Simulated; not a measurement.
**Sharvin conductance of ThS (Fm-3m)**

Is ThS (Fm-3m) a good ballistic conductor?

Method: plane-wave DFT, PBEsol, PAW files; ballistic transport by layer matching (Landauer), zero bias.

### Step 1. The structure

It takes space group Fm-3m (No. 225, cubic). The conventional cell has a = 5.723 Å, b = 5.723 Å, c = 5.723 Å, α = 90.00°, β = 90.00°, γ = 90.00°. Nearest to Th lie 6 S at 2.86 Å. S has 6 Th at 2.86 Å nearest. Farther neighbours and most contacts between anions are not listed.

### Step 2. The bulk crystal

A single point of the primitive cell comes first: the pressure and the density of states show where the cell and the Fermi level stand, and the states by energy give velocity sums over the whole Fermi surface.

Input file input.yaml:

```yaml
crystal:
  lattice:
    - [0.0, 2.8613279742, 2.8613279742]
    - [2.8613279742, 0.0, 2.8613279742]
    - [2.8613279742, 2.8613279742, 0.0]
  atoms:
    - { symbol: Th, position: [0.5, 0.5, 0.5] }
    - { symbol: S, position: [0.0, 0.0, 0.0] }
hamiltonian:
  xc: pbesol
scf:
  occupations: { method: methfessel_paxton, width: 0.1 }
kpoints:
  mp_grid: { grid: [12, 12, 12] }
output:
  states_by_energy: { minimum_broadening: 0.025 }
  dos: { projected: false, e_range: [-8, 6], de: 0.05 }
  forces: true
  stress: true
```

The run is started by

```
$ dft run input.yaml --threads 4 --pin off --max-ram 8192MiB --backend cpu --events-out ev --progress --plain --runs-dir out
```

Numbers of over 12 decimals in the logs are rounded to 6 here.

The log of the run:

```text
Engine: dft, x86_64-unknown-linux-gnu
Pseudopotentials: kind: paw
Pseudopotential: Th, paw, valence charge 12, recommended cutoff 420 eV (normal), Th.paw
Pseudopotential: S, paw, valence charge 6, recommended cutoff 420 eV (normal), S.paw
Functional definition: PBEsol
  exchange = pbesol_x
  correlation = pbesol_c
Crystal: 2 atoms, lattice volume = 46.853 Å³
Basis set: ecut = 420 eV, 941 PW (Γ), exchange–correlation on 60×60×60 points (8 copies of the dense FFT grid, shifted against one another)
Bands: 13, of which v1, the nominal top of the filled ones, is band 9 counted from 1 (8 counted from 0)
Symmetry: 48 space group operations
Space group: Fm-3m (ITA 225), of the structure as read, at distance tolerance 3.6e-5 Å
k-points: 72 of 1728
Non-local potential: Th, projectors of the file, l = 0: 3, l = 1: 2, l = 2: 2, l = 3: 3
Non-local potential: S, projectors of the file, l = 0: 2, l = 1: 2, l = 2: 2
PAW form: soft (Blöchl's): semilocal exchange-correlation on the pseudo side does not see the compensation charge
PAW frozen core: Th, regenerated for the run's functional, and the local potential with it (the file was generated under x = pbe(κ = 0.804, μ = 0.219515), c = pbe(β = 0.066725))
PAW frozen core: S, regenerated for the run's functional, and the local potential with it (the file was generated under x = pbe(κ = 0.804, μ = 0.219515), c = pbe(β = 0.066725))
PAW one-centre angular grid: Th, 590 points (default); XC on 64 Gauss nodes
PAW one-centre angular grid: S, 110 points (default); XC on 64 Gauss nodes
Initial density: superposition of atomic densities (neutral atoms: chi_scale 0, normalization atom), corrected by the library's trained network
Initial wavefunctions: pseudopotential atomic-orbital guess
Functional: x = pbesol(κ = 0.804, μ = 0.123457), c = pbesol(β = 0.046)
SCF iter   1: F=—  HF=-13944.919639 eV  |F-HF|=—  |Δ(HF+E_count)|=         —  Δρ=3.59e-3  dr2=6.57e-3  ethr=1.77e-3  ⟨swp⟩=4.6  Hψ=4768  notcnv=0
preconditioner: auto → Kerker (q_TF=auto, 2.326 Å⁻¹)  [metal: Δε(μ)=0.014 eV  Ē_g=11.803 eV  σ=0.100 eV  W_gap=0.12  n_scr=14 (ndim 8)  ℏωp=21.7 eV  f_vac=0.000  D(μ)=1.21/eV (n_scr^D=8)]
SCF iter   2: F=—  HF=-13944.917968 eV  |F-HF|=—  |Δ(HF+E_count)|=   1.67e-3  S|Δr|=    0.00e0  Δρ=1.90e-3  dr2=1.47e-3  ethr=3.65e-5  ⟨swp⟩=2.2  Hψ=2124  notcnv=0
SCF iter   3: F=—  HF=-13944.917859 eV  |F-HF|=—  |Δ(HF+E_count)|=   1.09e-4  S|Δr|=    0.00e0  Δρ=3.21e-4  dr2=4.29e-5  ethr=8.19e-6  ⟨swp⟩=2.2  Hψ=1347  notcnv=0
SCF iter   4: F=—  HF=-13944.917860 eV  |F-HF|=—  |Δ(HF+E_count)|=   3.50e-7  S|Δr|=    0.00e0  Δρ=1.01e-4  dr2=4.24e-6  ethr=2.38e-7  ⟨swp⟩=2.5  Hψ=1403  notcnv=0
SCF iter   5: F=—  HF=-13944.917860 eV  |F-HF|=—  |Δ(HF+E_count)|=   1.57e-8  S|Δr|=    0.00e0  Δρ=2.00e-5  dr2=1.79e-7  ethr=2.35e-8  ⟨swp⟩=2.2  Hψ=1364  notcnv=0
SCF iter   6: F=-13944.917860 eV  HF=-13944.917860 eV  |F-HF|=7.42e-10  |Δ(HF+E_count)|=   6.95e-9  S|Δr|=    0.00e0  Δρ=4.40e-6  dr2=8.16e-9  ethr=5.56e-10  ⟨swp⟩=5.0  Hψ=4246  notcnv=0
SCF 1 converged in 6 iterations: F = -13944.917860 eV  dr2 = 8.16e-9
  greatest PAW one-centre occupation: 0.978 electrons in one spin orbital (limit 2), on the Th atom at site 0 (counted from 0), in its partial waves of l = 0
NSCF: frozen V_eff on 8 k-points
SCF converged after 6 iterations
Stability not checked: this state was not tested for a lower state beside it, because cold or Methfessel-Paxton smearing, or corrected tetrahedra, fill the levels in a way that the test cannot read (fill_not_monotonic; see scf.lower_state_search)
Free energy (F): -13944.917860 eV
Harris-Foulkes:  -13944.917860 eV  (|F-HF|=7.42e-10)
Internal energy: -13944.917345 eV  (E = F + TS)
E sigma→0 (E₀):  -13944.917731 eV
Entropy (-TS):   -0.000515 eV (-0.257 meV/atom)
Fermi energy:    14.604518 eV
--- Per-component energies (eV) ---
  E_band       = 15.651729
  E_kinetic    = 335.961669
  E_local      = -395.431865  (includes V_loc(G=0)·N_el)
  E_nonlocal   = 189.505906
  E_hartree    = 103.356090
  E_xc         = -483.700007
  E_vxc        = -267.444121  (∫ρ·V_xc dr)
  E_paw        = -12459.081115  (= ΣΔE_a)
  E_vpaw       = -53.653133  (= ΣTr[D̂ρ^β])
  E_aug_tail   = 0.000001  (compensation charges beyond the density's cutoff)
  E_ewald      = -1235.727302
  E_core_change = 0.199278  (= ΣΔE_core)
  E_smearing   = -0.000515  (= −TS)
  E_closure    = 0.000000  (closes the sum)
  Σ components = -13944.917860   (vs F -13944.917860, Δ=0.00e0)
--- Forces (eV/Å), atoms counted from 1 ---
  atom   1  Th     0.00000000    -0.00000000    -0.00000000
  atom   2  S     -0.00000000     0.00000000    -0.00000000
  max |Σ_I F_I| component: 2.83e-29 eV/Å
--- Stress (GPa, compression-positive) ---
       -4.403511       0.000000      -0.000000
        0.000000      -4.403511       0.000000
        0.000000       0.000000      -4.403511
  P = ⅓ Tr σ = -4.4035 GPa (-44.035 kbar)
--- Band table (eV; the first three rows and the last of 72) ---
  k-point 0: bands = [... 5 lower, 10.5758, 10.5758, 10.5758, 14.1313, 14.1313, 14.1313, 15.2460, 15.3256]
  k-point 1: bands = [... 5 lower, 10.2907, 10.4256, 10.4256, 14.0165, 14.2310, 14.2310, 15.5164, 15.5164]
  k-point 2: bands = [... 5 lower, 9.6412, 10.0700, 10.0700, 13.9144, 14.5092, 14.5092, 15.9325, 15.9325]
  k-point 71: bands = [... 5 lower, 8.9523, 10.5440, 10.5440, 14.2605, 14.2605, 16.3856, 16.3856, 16.4961]
```

It took 55 s on 4 threads of Intel Xeon Platinum 8375C at 2.90GHz (Ice Lake), shared host; peak memory 0.76 GiB.

Numbers from this step:

```
free energy             : -13944.9179 eV
energy at zero smearing : -13944.9177 eV
Fermi energy            : 14.60 eV
pressure                : -4.404 GPa
```

Cut short of the highest computed levels, where the bands run out. Table of density of states by energy, zero at the Fermi level; read off at these points:

energy (eV), density of states (states/eV a cell) and a bar:
```
    -7.00       0.00 
    -6.50       0.53 ###
    -6.00       1.60 ########
    -5.80       1.90 ##########
    -5.50       1.64 #########
    -5.35       2.96 ################
    -5.00       2.50 #############
    -4.50       2.86 ###############
    -4.20       4.69 #########################
    -4.00       1.58 ########
    -3.50       0.00 
    -3.00       0.00 
    -2.50       0.19 #
    -2.00       0.41 ##
    -1.50       0.62 ###
    -1.00       1.01 #####
    -0.50       1.01 #####
     0.00       1.17 ######
     0.50       1.64 #########
     1.00       4.17 ######################
     1.15       5.71 ##############################
```

The pressure of -4.4 GPa shows that this functional would shrink the cell, by an amount that the stiffness sets; the lattice is kept as given.

### Step 3. Current along the normal of (100)

The cell is set up so that its first two vectors span the (100) plane. A perfect crystal passes every channel, so the count of right-moving states at the Fermi level is the result. The mesh across the current, 18×18, is finer than the density's, because channels open and close sharply across the zone. Energies from -0.27 to 0.27 eV in steps of 0.036 eV cover the slope of the Fermi function at 300 K, so the program can form a conductance.

System of this step: ThS. The structure is cubic, space group Fm-3m (No. 225). The conventional cell has a = 5.723 Å, b = 5.723 Å, c = 5.723 Å, α = 90.00°, β = 90.00°, γ = 90.00°. S has 6 Th at 2.86 Å nearest. Th has 6 S at 2.86 Å nearest. built on the (1 0 0) plane. Farther neighbours and most contacts between anions are not listed.

Input file input.yaml:

```yaml
crystal:
  lattice:
    - [4.0465288275, 0.0, 0.0]
    - [0.0, 4.0465288275, 0.0]
    - [0.0, 0.0, 5.7226559484]
  atoms:
    - { symbol: S, position: [0.0, 0.0, 0.0] }
    - { symbol: Th, position: [0.5, 0.5, 0.0] }
    - { symbol: Th, position: [0.0, 0.0, 0.5] }
    - { symbol: S, position: [0.5, 0.5, 0.5] }
hamiltonian:
  xc: pbesol
scf:
  occupations: { method: methfessel_paxton, width: 0.1 }
kpoints:
  mp_grid: { grid: [10, 10, 7] }
output:
  transmission:
    leads: [[0, 0]]
    kmesh: [18, 18]
    e_range: [-0.27, 0.27]
    de: 0.036
```

The log of the run:

```text
[...]
Crystal: 4 atoms, lattice volume = 93.705 Å³
Basis set: ecut = 420 eV, 1875 PW (Γ)
Bands: 22, of which v1, the nominal top of the filled ones, is band 18 counted from 1 (17 counted from 0)
Symmetry: 32 space group operations
[...]
k-points: 84 of 700
[...]
SCF iter   1: F=—  HF=-27889.837945 eV  |F-HF|=—  |Δ(HF+E_count)|=         —  Δρ=3.67e-3  dr2=1.36e-2  ethr=1.77e-3  ⟨swp⟩=5.5  Hψ=8702  notcnv=0
[...]
SCF iter   6: F=-27889.832786 eV  HF=-27889.832786 eV  |F-HF|=4.44e-9  |Δ(HF+E_count)|=   2.05e-8  S|Δr|=    0.00e0  Δρ=3.42e-6  dr2=1.35e-8  ethr=2.78e-10  ⟨swp⟩=5.0  Hψ=5506  notcnv=0
SCF 1 converged in 6 iterations: F = -27889.832786 eV  dr2 = 1.35e-8
[...]
transmission: 72 of 660 steps passed
transmission: 132 of 660 steps passed
[...]
transmission: 660 of 660 steps passed
SCF converged after 6 iterations
[...]
Free energy (F): -27889.832786 eV
[...]
Internal energy: -27889.834489 eV  (E = F + TS)
E sigma→0 (E₀):  -27889.833212 eV
Entropy (-TS):   0.001704 eV (0.426 meV/atom)
Fermi energy:    14.699019 eV
[...]
--- Band table (eV; the first three rows and the last of 84) ---
  k-point 0: bands = [... 14 lower, 10.7951, 10.8406, 11.7863, 14.1283, 14.1321, 14.1321, 15.2459, 15.3235]
  k-point 1: bands = [... 14 lower, 10.7605, 10.7605, 11.8542, 13.8494, 14.3198, 14.3198, 15.3190, 15.3573]
  k-point 2: bands = [... 14 lower, 10.6748, 10.6748, 12.0555, 13.3319, 14.8104, 14.8104, 15.4226, 15.4555]
  k-point 83: bands = [... 14 lower, 10.5852, 10.5852, 13.7668, 13.7668, 14.7434, 14.7434, 16.3413, 16.3413]
--- Transmission ---
  basis      : 145 plane waves across, 12 finite elements along
  points     : 55, standing for a mesh of 18 x 18
  filling    : by the input's occupations and mesh, since the crystals that have channels conduct as metals do. If one of these is a semiconductor, that mesh has misplaced its level
  energies   : 16 from -0.270000 to 0.270000 eV about the Fermi level, 0.036000 eV apart; the leads are filled to 0.000000 eV, and channels, transmission and decay are at 0.018000 eV
  crystal 0  : S2Th2, at the sites [0, 0], period 5.7227 Å: whole cells are its period
    offset         : up to 0.0000 Å between an atom of the period and one for which it stands
    filled         : 40.3 meV over the level at which it is neutral
    channels       : 1.518519e0 a spin
    conductance    : 6.9974e14 S/m² at 300 K; may be off by some 0.0 % by where its bands' edges are placed, 10.0 % from the k-mesh, 2.7 % from the distance to neutral
    slowest decay  : 0.0118 /Å at (0.3889, 0.2778)
```

Wall time 4.8 min (4 threads); peak memory 0.54 GiB.

This step gave:

```
free energy                                : -27889.8328 eV
energy at zero smearing                    : -27889.8332 eV
Fermi energy                               : 14.70 eV
cell area                                  : 16.37 Å²
ballistic conductance of the lead          : 7.00e14 S/m²
estimated errors of the lead's conductance : 0, 10, 2.7 % (band edges, k-mesh, distance from neutral)
lead conductance per cell                  : 1.479 G₀
```

Per spin. The open channels, zone mean, lead by energy, zero at the Fermi level:

```tsv
energy (eV)	open channels, zone mean, lead
-0.270	1.44
-0.234	1.46
-0.198	1.43
-0.162	1.37
-0.126	1.32
-0.090	1.33
-0.054	1.44
-0.018	1.48
0.018	1.52
0.054	1.47
0.090	1.54
0.126	1.44
0.162	1.46
0.198	1.46
0.234	1.42
0.270	1.42
```

Open channels over k1 and k2. At -0.0180 eV from the Fermi level (the log's summary may quote the solved energy on the other side of it).

Ten even steps from '0' (0.00) to '9' (3.00):
```
666606666366660666
666666666666666666
666666300300366666
006693300300339660
666633003330033666
666330666666603366
666000666666600066
666003666666630066
636333666666633363
666003666666630066
666000666666600066
666330666666603366
666633003330033666
006693300300339660
666666300300366666
666666666666666666
666606666366660666
666606666666660666
```
Columns: k1 (b1) from -0.5 to 0.444; rows upwards: k2 (b2) from -0.5 to 0.444.

K parallel (0, 0); listed up to 1.5 Å⁻¹. The Im kz of the slowest decaying states by energy, zero at the Fermi level:

```tsv
energy (eV)	decay 1 (Å⁻¹)	decay 2 (Å⁻¹)	decay 3 (Å⁻¹)	decay 4 (Å⁻¹)
-0.270	0.128	0.154	0.306	0.681
-0.234	0.133	0.151	0.307	0.669
-0.198	0.137	0.148	0.307	0.656
-0.162	0.141	0.146	0.308	0.643
-0.126	0.143	0.144	0.308	0.630
-0.090	0.140	0.146	0.309	0.616
-0.054	0.137	0.148	0.309	0.602
-0.018	0.133	0.149	0.310	0.587
0.018	0.130	0.150	0.310	0.571
0.054	0.126	0.151	0.310	0.555
0.090	0.122	0.151	0.311	0.538
0.126	0.118	0.150	0.311	0.521
0.162	0.114	0.149	0.312	0.502
0.198	0.110	0.147	0.313	0.482
0.234	0.105	0.145	0.313	0.462
0.270	0.0995	0.143	0.314	0.440
```

The program's largest error estimate for it is 10 %, from the k-mesh.

By hand: G/A = G0 N/A = 7.748×10⁻⁵ S × 1.479 / 16.37×10⁻²⁰ m² = 0.700×10¹⁵ S/m², with N the thermal mean of the channels per spin.

### Step 4. Current along the normal of (110)

The cell is set up so that its first two vectors span the (110) plane. A perfect crystal passes every channel, so the count of right-moving states at the Fermi level is the result.

This run holds the same structure in another cell (b 4.047 → 5.723 Å, c 5.723 → 4.047 Å).

Input file input.yaml:

```yaml
crystal:
  lattice:
    - [4.0465288275, 0.0, 0.0]
    - [0.0, 5.7226559484, 0.0]
    - [0.0, 0.0, 4.0465288275]
  atoms:
    - { symbol: S, position: [0.0, 0.0, 0.0] }
    - { symbol: Th, position: [0.0, 0.5, 0.0] }
    - { symbol: Th, position: [0.5, 0.0, 0.5] }
    - { symbol: S, position: [0.5, 0.5, 0.5] }
hamiltonian:
  xc: pbesol
scf:
  occupations: { method: methfessel_paxton, width: 0.1 }
kpoints:
  mp_grid: { grid: [10, 7, 10] }
output:
  transmission:
    leads: [[0, 0]]
    kmesh: [18, 14]
    e_range: [-0.27, 0.27]
    de: 0.036
```

The log of the run:

```text
[...]
Crystal: 4 atoms, lattice volume = 93.705 Å³
Basis set: ecut = 420 eV, 1875 PW (Γ)
Bands: 22, of which v1, the nominal top of the filled ones, is band 18 counted from 1 (17 counted from 0)
Symmetry: 32 space group operations
[...]
k-points: 84 of 700
[...]
SCF iter   1: F=—  HF=-27889.837965 eV  |F-HF|=—  |Δ(HF+E_count)|=         —  Δρ=3.67e-3  dr2=1.36e-2  ethr=1.77e-3  ⟨swp⟩=5.3  Hψ=8669  notcnv=0
[...]
SCF iter   6: F=-27889.832786 eV  HF=-27889.832786 eV  |F-HF|=4.28e-9  |Δ(HF+E_count)|=   2.02e-8  S|Δr|=    0.00e0  Δρ=3.46e-6  dr2=1.36e-8  ethr=2.78e-10  ⟨swp⟩=5.0  Hψ=5543  notcnv=0
SCF 1 converged in 6 iterations: F = -27889.832786 eV  dr2 = 1.36e-8
[...]
transmission: 64 of 640 steps passed
transmission: 128 of 640 steps passed
[...]
transmission: 640 of 640 steps passed
SCF converged after 6 iterations
[...]
Free energy (F): -27889.832786 eV
[...]
Internal energy: -27889.834489 eV  (E = F + TS)
E sigma→0 (E₀):  -27889.833212 eV
Entropy (-TS):   0.001704 eV (0.426 meV/atom)
Fermi energy:    14.699019 eV
[...]
--- Band table (eV; the first three rows and the last of 84) ---
  k-point 0: bands = [... 14 lower, 10.7951, 10.8406, 11.7863, 14.1283, 14.1321, 14.1321, 15.2459, 15.3235]
  k-point 1: bands = [... 14 lower, 10.6142, 10.8010, 12.0893, 13.9838, 14.1830, 14.3095, 15.3426, 15.5747]
  k-point 2: bands = [... 14 lower, 10.4832, 10.6948, 12.7728, 13.8103, 14.3314, 14.7828, 15.4422, 15.8613]
  k-point 83: bands = [... 14 lower, 10.5852, 10.5852, 13.7668, 13.7668, 14.7434, 14.7434, 16.3413, 16.3413]
--- Transmission ---
  basis      : 203 plane waves across, 8 finite elements along
  points     : 80, standing for a mesh of 18 x 14
[...]
crystal 0  : S2Th2, at the sites [0, 0], period 4.0465 Å: whole cells are its period
[...]
filled         : 45.2 meV over the level at which it is neutral
    channels       : 2.317460e0 a spin
[...]
slowest decay  : 0.0033 /Å at (0.4444, 0.0714)
```

Wall time 17 min (4 threads); peak memory 0.76 GiB.

This step gave:

| Quantity | Value |
| --- | --- |
| cell area | 23.16 Å² |
| ballistic conductance of the lead | 7.48e14 S/m² |
| estimated errors of the lead's conductance | 0, 7.9, 1.4 % (band edges, k-mesh, distance from neutral) |
| lead conductance per cell | 2.234 G₀ |

Per spin. Table of open channels, zone mean, lead by energy, zero at the Fermi level:

```tsv
energy (eV)	open channels, zone mean, lead
-0.270	2.21
-0.234	2.10
-0.198	2.10
-0.162	2.19
-0.126	2.21
-0.090	2.17
-0.054	2.19
-0.018	2.21
0.018	2.32
0.054	2.21
0.090	2.22
0.126	2.27
0.162	2.21
0.198	2.18
0.234	2.37
0.270	2.46
```

Open channels over k1 and k2. At -0.0180 eV from the Fermi level (the log's summary may quote the solved energy on the other side of it).

Ten even steps from '0' (0.00) to '9' (4.00):
```
555555555555555555
552555555555555525
522050599599505022
025555959995955552
020577959995977502
020577999999977502
025777999999977752
020577999999977502
020577959995977502
025555959995955552
522050599599505022
552555555555555525
555555555555555555
999505555555550599
```
Columns: k1 (b1) from -0.5 to 0.444; rows upwards: k2 (b2) from -0.5 to 0.429.

K parallel (0, 0); listed up to 1.5 Å⁻¹. Table of Im kz of the slowest decaying states by energy, zero at the Fermi level:

```tsv
energy (eV)	decay 1 (Å⁻¹)	decay 2 (Å⁻¹)	decay 3 (Å⁻¹)	decay 4 (Å⁻¹)
-0.270	0.149	0.195	0.239	0.372
-0.234	0.153	0.191	0.235	0.372
-0.198	0.157	0.187	0.232	0.371
-0.162	0.160	0.183	0.228	0.371
-0.126	0.162	0.179	0.224	0.370
-0.090	0.163	0.175	0.220	0.370
-0.054	0.164	0.171	0.215	0.369
-0.018	0.165	0.166	0.210	0.369
0.018	0.161	0.165	0.206	0.368
0.054	0.156	0.164	0.201	0.368
0.090	0.151	0.163	0.195	0.367
0.126	0.146	0.161	0.190	0.367
0.162	0.140	0.159	0.184	0.366
0.198	0.134	0.157	0.177	0.365
0.234	0.127	0.154	0.171	0.365
0.270	0.120	0.150	0.164	0.364
```

The ballistic conductance of the lead is 7.5e14 S/m², 6.8 % over the 7.0e14 S/m² of the last finished run, within the error estimates, leads' steps apart, of 10 and 7.9 %.

(Part 1 of 2 ends here.)

[Logs are printed without paths, hosts, clocks, repeated set-up lines and the standing remarks that a program may print on its own settings, such as how far it seeks lower states.]

[Hosts, paths, dates, database ids (printed as entryN), source tags and the programs' standing remarks are cut or masked in the printed files.]
